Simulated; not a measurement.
**From J_ij to an ordering temperature, by hand: TiCl3**

The couplings of TiCl3 come from one DFT run. What ordering temperature do they give in mean field, and can the program's values be reproduced by hand?

Method: PBEsol with U = 3 eV on Ti d; plane-wave spin-polarised DFT, collinear, default PAW files, exchange couplings from one run's states.

In doubt: couplings from runs with rigid moments are approximate, which bears on exchange couplings and what follows from them; warnings of the run leave room for a lower electronic state (in some of the runs), so energies may not be the lowest and differences between runs may mislead.

## 1. Set-up

The structure is monoclinic, space group C2/m (No. 12). The conventional cell has a = 5.998 Å, b = 10.468 Å, c = 6.170 Å, α = 90.00°, β = 90.17°, γ = 90.00°. Ti has 6 Cl at 2.37 to 2.45 Å nearest. Nearest to Cl lie 2 Ti at 2.45 Å. Nearest to Cl lie 2 Ti at 2.37 to 2.45 Å. Farther neighbours and most contacts between anions are not listed.

As a file:

```cif
data_structure
_symmetry_space_group_name_H-M 'P 1'
_symmetry_Int_Tables_number 1
_cell_length_a 6.0324
_cell_length_b 6.0324
_cell_length_c 6.1699
_cell_angle_alpha 90.083
_cell_angle_beta 90.083
_cell_angle_gamma 120.378
_cell_volume 193.70
loop_
_atom_site_label
_atom_site_type_symbol
_atom_site_fract_x
_atom_site_fract_y
_atom_site_fract_z
_atom_site_occupancy
Ti1 Ti 0.32335 0.67665 0.00000 1
Ti2 Ti 0.67665 0.32335 0.00000 1
Cl3 Cl 0.65519 0.65519 0.21319 1
Cl4 Cl 0.34481 0.34481 0.78681 1
Cl5 Cl 0.34506 0.99792 0.23446 1
Cl6 Cl 0.99792 0.34506 0.23446 1
Cl7 Cl 0.00208 0.65494 0.76554 1
Cl8 Cl 0.65494 0.00208 0.76554 1
```

## 2. What the run gave

input.yaml reads:

```yaml
crystal:
  lattice:
    - [2.9989562933, -5.234171235, 0.0]
    - [2.9989562933, 5.234171235, 0.0]
    - [-0.017877073, 0.0, 6.1698947979]
  atoms:
    - { symbol: Ti, position: [0.32335174, 0.67664826, 0.0], spin: 0.8 }
    - { symbol: Ti, position: [0.67664826, 0.32335174, 0.0], spin: -0.8 }
    - { symbol: Cl, position: [0.65518537, 0.65518537, 0.21318945] }
    - { symbol: Cl, position: [0.34481463, 0.34481463, 0.78681055] }
    - { symbol: Cl, position: [0.34505549, 0.99792175, 0.23446033] }
    - { symbol: Cl, position: [0.99792175, 0.34505549, 0.23446033] }
    - { symbol: Cl, position: [0.00207825, 0.65494451, 0.76553967] }
    - { symbol: Cl, position: [0.65494451, 0.00207825, 0.76553967] }
magnetization:
  spin_polarized: true
kpoints:
  mp_grid: { grid: [6, 6, 6] }
  band_path:
    path:
      - [0.0, 0.0, 0.0]
      - [-0.5, 0.5, 0.0]
      - [-0.5, 0.5, 0.5]
      - [0.0, 0.0, 0.5]
      - [0.0, 0.0, 0.0]
      - [-0.5, 0.0, 0.5]
      - [0.0, 0.0, 0.0]
    npoints: 11
hamiltonian:
  xc: pbesol
  hubbard:
    sites: [{ species: Ti, l: d, u_eff: 3.0, starting_ns: occupation_matrices }]
    projectors: ortho-atomic
scf:
  occupations: { method: fermi_dirac, width: 0.1 }
  lower_state_search: "off"
output:
  write_bands: true
  eigenstates:
    nscf_kmesh: { grid: [8, 8, 6] }
    top_band: c66
    exchange_couplings: { magnetic: [{ species: Ti }] }
checkpoint:
  read: ground.run
```

Run with:

```sh
$ dft run input.yaml --threads 4 --pin off --max-ram 8192MiB --backend cpu --events-out ev --progress --plain --runs-dir out
```

Numbers of over 12 decimals in the logs are rounded to 6 here.

The log of the run:

```text
[...]
k-point 0 ↑: bands = [... 29 lower, 2.2366, 2.3800, 2.5089, 3.5220, 5.8752, 5.9375, 6.4688, 6.5967, ... 5 higher]
  k-point 1 ↑: bands = [... 29 lower, 2.1332, 2.3723, 2.5002, 3.5424, 5.8621, 5.9356, 6.4722, 6.5825, ... 5 higher]
  k-point 2 ↑: bands = [... 29 lower, 2.2535, 2.3545, 2.4825, 3.5629, 5.8415, 5.9237, 6.4794, 6.5479, ... 5 higher]
  k-point 67 ↓: bands = [... 29 lower, 2.1158, 2.1520, 2.1622, 3.5308, 5.8269, 5.8776, 6.4063, 6.4822, ... 5 higher]
Occupation matrices written to <dir>
[key lines of the parts left out:]
SCF converged after 10 iterations
Magnetization: -0.0000 μB (33.0000 up, 33.0000 down)
Free energy (F): -11321.306861 eV
Fermi energy:    4.679381 eV
```

Run time: 10 min. Hardware: 4 threads of Arm Neoverse V2, shared host; peak memory 3.9 GiB; 41 min of CPU time.

No rotation is typed; constrained moments failed or did not fit here, and the run fell back to rigid ones.

This run about the antiferromagnetic state, at rigid moments, gave the couplings below. The convention is E = −Σ J_ij e_i·e_j over ordered pairs of unit vectors, so every pair counts twice and J > 0 favours parallel moments. The Ti atoms that carry the moments see the same couplings, so one of them stands for all; s is +1 for neighbours whose moment is parallel in this state and −1 for opposed ones.

```
distance (Å)  neighbours z   s  J (meV)
        3.37             2  -1    -1.64
        3.70             1  -1     -2.1
        6.00             2  +1   0.0214
        6.03             4  +1    0.021
```

Shells beyond 6.03 Å are left out: from this cut on the running sum stays, over the next shells, within 2.5 % of the sum out to 11.3 Å, so closeness to the program's value is partly built in; the exercise shows the formula.

## 3. Mean-field temperature

Replace the neighbours of one spin by their thermal mean, ⟨e_j⟩ = s_j m ẑ. Since each pair enters the energy twice, the spin feels E = −h e_z with h = 2 J₀ m and J₀ = Σ z s J. A classical unit vector in this field has m = L(h/k_BT), and the Langevin function starts as L(x) ≈ x/3. A solution with m ≠ 0 first appears where 2 J₀/(3 k_BT) = 1.

| distance (Å) | z × s × J | term (meV) | running J₀ (meV) | 2 J₀/3k_B (K) |
| --- | --- | --- | --- | --- |
| 3.37 | 2 × (-1) × (-1.64) | 3.28 | 3.28 | 25.4 |
| 3.70 | 1 × (-1) × (-2.1) | 2.1 | 5.38 | 41.6 |
| 6.00 | 2 × (+1) × (0.0214) | 0.0428 | 5.42 | 42.0 |
| 6.03 | 4 × (+1) × (0.021) | 0.084 | 5.51 | 42.6 |

With k_B = 0.08617 meV/K: T = 2 × 5.507 / (3 × 0.08617) = 42.6 K. The program, summing all shells, gives 43.5 K.

## 4. A check against total energies

The energy of a collinear order is −Σ z s J a spin, with the signs s of that order. Summed by program over every pair out to 11.3 Å, against the free energies of self-consistent runs at a smearing of 0.1 eV (meV a magnetic atom, above «antiferro +−»; q in fractions of the reciprocal vectors of the smallest cell):

| typed order | from the couplings | self-consistent | largest moment (μB) |
| --- | --- | --- | --- |
| antiferro q=(0,1/2,0) +−−+ | 3.60 | 1.07 | 0.79 |
| antiferro q=(0,1/2,1/2) +−+− | 7.74 | 4.89 | 0.79 |
| antiferro q=(1/2,1/2,0) +−−+ | 6.79 | 5.54 | 0.80 |
| ferro ++ | 10.9 | 9.55 | 0.80 |

## 5. Outcome

| Item | Value |
| --- | --- |
| J₀ from the table | 5.51 meV |
| mean-field temperature by hand | 42.6 K |
| mean-field temperature of the program | 43.5 K |

In words: The table gives J₀ = 5.51 meV and a mean-field temperature of 42.6 K, 2.1 % from the program's value. Summed by distance, the neighbours at 3.37 Å support the order most, with 3.28 meV. The couplings miss the energies of the other orders by up to 237 %; leaving out the last 1 Å of pairs moves the sums by up to 0.0136 meV. Couplings as large as those listed do not join the spins in all three directions, so the real order hangs on weaker ones, and an isotropic model of layers or chains alone would not order above 0 K. Fluctuations lower the estimate: 16.7 K by Tyablikov, against 43.5 K in mean field.

What this leaves open: In sibling runs with other settings (the Hubbard U; 5 of 5 at rigid moments) the mean-field temperature, where this order stays the lowest by its couplings, runs from 31.9 to 45.8 K; it is not, or not firmly, in 2 (U = 0 and U = 1.2 eV on Ti d). This exercise is set only for crystals whose listed pairs give the program's mean-field value within 4 %, so that agreement is no test of the method. Temperatures are for classical spins of fixed length. Couplings at rigid moments can miss size and sign. The cell is a computed entry of a database, at its computed volume; whether it is the phase that this substance takes at low temperature was not checked, so the results belong to this structure alone. Left out of this account: 2 Monte Carlo runs that failed a check (kept pairs that miss the full mean field or do not join the spins in all directions, a cold end out of equilibrium, or a doubtful anisotropy). The program's own search for lower states was off in the run that this rests on.

[Logs and program files are shortened in this print: banners, set-up blocks, solver, clock and traceback lines can be left out without a mark of their own.]

[Logs are printed without paths, hosts, clocks, repeated set-up lines and the standing remarks that a program may print on its own settings, such as how far it seeks lower states.]

[Hosts, paths, dates, database ids (printed as entryN), source tags and the programs' standing remarks are cut or masked in the printed files.]

[Where a cell is said to come from a database of computed structures, the database is the Materials Project.]
